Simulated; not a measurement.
# Mg2Ge (Fm-3m): from the cell to its phonons, part 2 of 2

Wanted: phonon frequencies of Mg2Ge (Fm-3m) and what follows from them.

DFT PBEsol, scalar-relativistic, plane waves, PAW.

So far: Set-up; Bringing the structure to rest. The relaxed cell has a = 6.364 Å (conventional setting).

The database entry behind the starting cell differs from later determinations by our own check (0.1 to 0.3 % short, probably kX units), so it need not match the best structure at ambient conditions.

## 3. Tight relaxation

Phonons need a cell at rest on their own settings, so the relaxation is repeated with tight tolerances on forces and stress, using the mesh and the filling of the phonon run that follows.

The input, input.yaml:

```yaml
crystal:
  lattice:
    - [0.0, 3.182180266, 3.182180266]
    - [3.182180266, 0.0, 3.182180266]
    - [3.182180266, 3.182180266, 0.0]
  atoms:
    - { symbol: Mg, position: [0.25, 0.25, 0.25] }
    - { symbol: Mg, position: [0.75, 0.75, 0.75] }
    - { symbol: Ge, position: [0.0, 0.0, 0.0] }
kpoints:
  mp_grid: { grid: [10, 10, 10] }
hamiltonian:
  xc: pbesol
scf:
  occupations: { method: gaussian, width: 0.01 }
output:
  forces: true
  stress: true
  eigenvalues: true
relax:
  adjacent_minimum: "off"
  f_tol: 0.001
  max_steps: 60
  cell: { stress_tol: 0.01 }
```

On the command line:

```
> dft run input.yaml --threads 4 --pin off --max-ram 7168MiB --backend cpu --events-out ev --progress --plain --runs-dir out
```

Numbers of over 12 decimals in the logs are rounded to 6 here.

Log:

```text
[...]
Crystal: 3 atoms, lattice volume = 64.447 Å³
Basis set: ecut = 420 eV, 1243 PW (Γ), exchange–correlation on 64×64×64 points (8 copies of the dense FFT grid, shifted against one another)
Bands: 21, of which v1, the nominal top of the filled ones, is band 17 counted from 1 (16 counted from 0)
Symmetry: 48 space group operations
[...]
k-points: 47 of 1000
[...]
--- Relaxed structure (1 steps of the walk, 1 accepted, 1 SCFs on fresh bases) ---
[...]
cell:  # Å, volume = 64.4472 Å³
    - [0.0, 3.182180266, 3.182180266]
    - [3.182180266, 0.0, 3.182180266]
    - [3.182180266, 3.182180266, 0.0]
  atoms:
    - { symbol: Mg, position: [0.25, 0.25, 0.25] }
    - { symbol: Mg, position: [0.75, 0.75, 0.75] }
    - { symbol: Ge, position: [0.0, 0.0, 0.0] }
[key lines of the parts left out:]
SCF converged after 6 iterations
Free energy (F): -8078.453369 eV
Fermi energy:    6.939968 eV
P = ⅓ Tr σ = -0.0006 GPa (-0.006 kbar)
```

Elapsed: 2.2 s, on 4 threads of Arm Neoverse V1, shared host; peak memory 0.31 GiB; 7.6 s of CPU time.

Little changed from the start: no atom moved by 0.005 Å and no cell edge by 0.1 %.

This step gave:

- gap on the k-mesh: 0.08198 eV

The forces vanish by symmetry and the pressure is -0.001 GPa, within the tolerances set. The cell now holds 21.48 Å³/atom.

## 4. Modes at Γ

The zone centre is the only wavevector solved here; it holds the modes that light can see, as far as symmetry allows. No field response is asked.

Changes to input.yaml since step 3:

```diff
@@ -16,9 +16,4 @@
 output:
-  forces: true
-  stress: true
   eigenvalues: true
-relax:
-  adjacent_minimum: "off"
-  f_tol: 0.001
-  max_steps: 60
-  cell: { stress_tol: 0.01 }
+phonons:
+  method: dfpt
```

Log:

```text
zone centre: on kpoints.mp_grid the ground state, and the responses unless they are solved on pairs of k-points, stand on 102 of the mesh's 1000 k-points, reduced under 8 symmetry operations, with k and −k counted as one. Each operation leaves every solved displacement unchanged or reverses it
[...]
Crystal: 3 atoms, lattice volume = 64.447 Å³
Basis set: ecut = 420 eV, 1243 PW (Γ), exchange–correlation on 64×64×64 points (8 copies of the dense FFT grid, shifted against one another)
Bands: 21, of which v1, the nominal top of the filled ones, is band 17 counted from 1 (16 counted from 0)
Symmetry: 48 space group operations
k-points: 102 of 1000 (irreducible under 8 space group operations, time reversal used)
[...]
SCF iter   1: F=—  HF=-8078.465951 eV  |F-HF|=—  |Δ(HF+E_count)|=         —  Δρ=5.51e-3  dr2=4.42e-2  ethr=1.77e-3  ⟨swp⟩=6.2  Hψ=9527  notcnv=0
[...]
SCF iter   8: F=-8078.453369 eV  HF=-8078.453369 eV  |F-HF|=1.82e-12  |Δ(HF+E_count)|=  2.02e-10  Δρ=8.40e-8  dr2=2.67e-12  ethr=1.00e-12  ⟨swp⟩=5.7  Hψ=9559  notcnv=0
SCF 1 converged in 8 iterations: F = -8078.453369 eV  dr2 = 2.67e-12
[...]
DFPT response loops at Γ: preconditioner auto → Resta (q_TF=auto, 2.452 Å⁻¹)  ε∞=27.1 (no band partly filled); β = 1.00, the filter's whole step (`scf.mixing.beta` (0.50) is not read by the response loops at its default; to damp them type it under 1.00, their step now; it binds the ground state too); Broyden in place of MSR1
SCF converged after 8 iterations
Free energy (F): -8078.453369 eV
[...]
Internal energy: -8078.453369 eV  (E = F + TS)
E sigma→0 (E₀):  -8078.453369 eV
Fermi energy:    6.939969 eV
[...]
--- Band table (eV; the first three rows and the last of 102) ---
  k-point 0: bands = [... 13 lower, -2.8942, 6.8990, 6.8990, 6.8990, 7.9307, 9.7385, 9.7385, 9.7385]
  k-point 1: bands = [... 13 lower, -2.8099, 5.8882, 6.7929, 6.7929, 8.4961, 9.9306, 9.9306, 10.0033]
  k-point 2: bands = [... 13 lower, -2.5668, 4.5200, 6.5680, 6.5680, 8.4548, 10.2007, 10.2007, 11.0865]
  k-point 101: bands = [... 13 lower, -1.1513, 2.9074, 3.5686, 4.2141, 9.0993, 9.7938, 11.2470, 11.6995]
--- Phonons (Γ-DFPT): 2 representative perturbations + reference, on 102 of 1000 k-points (Σ response iterations 6) ---
  k mesh reduced under 8 symmetry operations, with k and −k counted as one. Each operation leaves every solved displacement unchanged or reverses it
  ASR residual: 6.463e-5 → 0.000e0 eV/Å²; symmetrization residual: 3.019e-6 eV/Å²
  ASR residual per site (eV/Å²): 6.46e-5 6.46e-5 3.14e-5
  Γ frequencies (cm⁻¹): 0.00 0.00 0.00 215.68 215.68 215.68 255.42 255.42 255.42
  non-analytic LO–TO correction: not included (Born effective charges unavailable; polar crystals: no LO–TO splitting at Γ)
```

Elapsed: 10 s, on 4 threads; peak memory 0.58 GiB; 38 s of CPU time.

Reading the cycles: dr2 is the Hartree energy of the density residual (eV), the measure of convergence; HF is the Harris–Foulkes estimate of the energy, which meets the free energy F at convergence.

This step gave:

| Item | Value |
| --- | --- |
| sum-rule residual before enforcement | 6.46e-5 eV/Å² |
| point group | m-3m |
| highest optical mode at the zone centre (no LO-TO term) | 255.4 cm⁻¹ |
| lowest optical zone-centre mode | 215.7 cm⁻¹ |

Without the LO-TO term. Patterns of degenerate modes are one choice out of their space. The modes at Γ (shares of kinetic energy by element, %):

| mode | frequency (cm⁻¹) | symmetry | Mg % | Ge % |
| --- | --- | --- | --- | --- |
| 1 | 0.0 | acoustic | 40 | 60 |
| 2 | 0.0 | acoustic | 40 | 60 |
| 3 | 0.0 | acoustic | 40 | 60 |
| 4 | 215.7 | T1u | 60 | 40 |
| 5 | 215.7 | T1u | 60 | 40 |
| 6 | 215.7 | T1u | 60 | 40 |
| 7 | 255.4 | T2g | 100 | 0 |
| 8 | 255.4 | T2g | 100 | 0 |
| 9 | 255.4 | T2g | 100 | 0 |

Displacements in mode 4 (215.7 cm⁻¹), the largest set to 1:
```
Mg1  0.00 -0.21 -1.00
Mg2  0.00 -0.21 -1.00
Ge3  0.00  0.14  0.67
```

Displacements in mode 9 (255.4 cm⁻¹), the largest set to 1:
```
Mg1  1.00  0.00  0.00
Mg2 -1.00  0.00  0.00
Ge3  0.00  0.00  0.00
```

Before it was imposed, the acoustic sum rule was missed by 6.5e-5 eV/Å². Small misses are needed for a sound result but don't prove that mesh and cutoff are converged. The lowest optical mode is real, 216 cm⁻¹.

## 5. What came out

```
space group after relaxation (within 0.01 Å)            : Fm-3m
volume per atom                                         : 21.5 Å³
gap on the k-mesh                                       : 0.0820 eV
highest optical mode at the zone centre (no LO-TO term) : 255 cm⁻¹
lowest optical zone-centre mode                         : 216 cm⁻¹
imaginary modes at Γ (the only wavevector solved)       : none
```

**Reading.** The structure is stable against zone-centre distortions, since no mode there is imaginary; other wavevectors were not solved, so zone-boundary instabilities are untested. Without the field, the optical modes at Γ span 216 to 255 cm⁻¹. No dispersion was computed. The highest mode in this list at Γ, 255.4 cm⁻¹, is mostly motion of Mg (100 % of the kinetic energy). These are harmonic frequencies at zero temperature: anharmonic shifts, linewidths and thermal expansion are left out.

[Logs are printed without paths, hosts, clocks, repeated set-up lines and the standing remarks that a program may print on its own settings, such as how far it seeks lower states.]

[Hosts, paths, dates, database ids (printed as entryN), source tags and the programs' standing remarks are cut or masked in the printed files.]
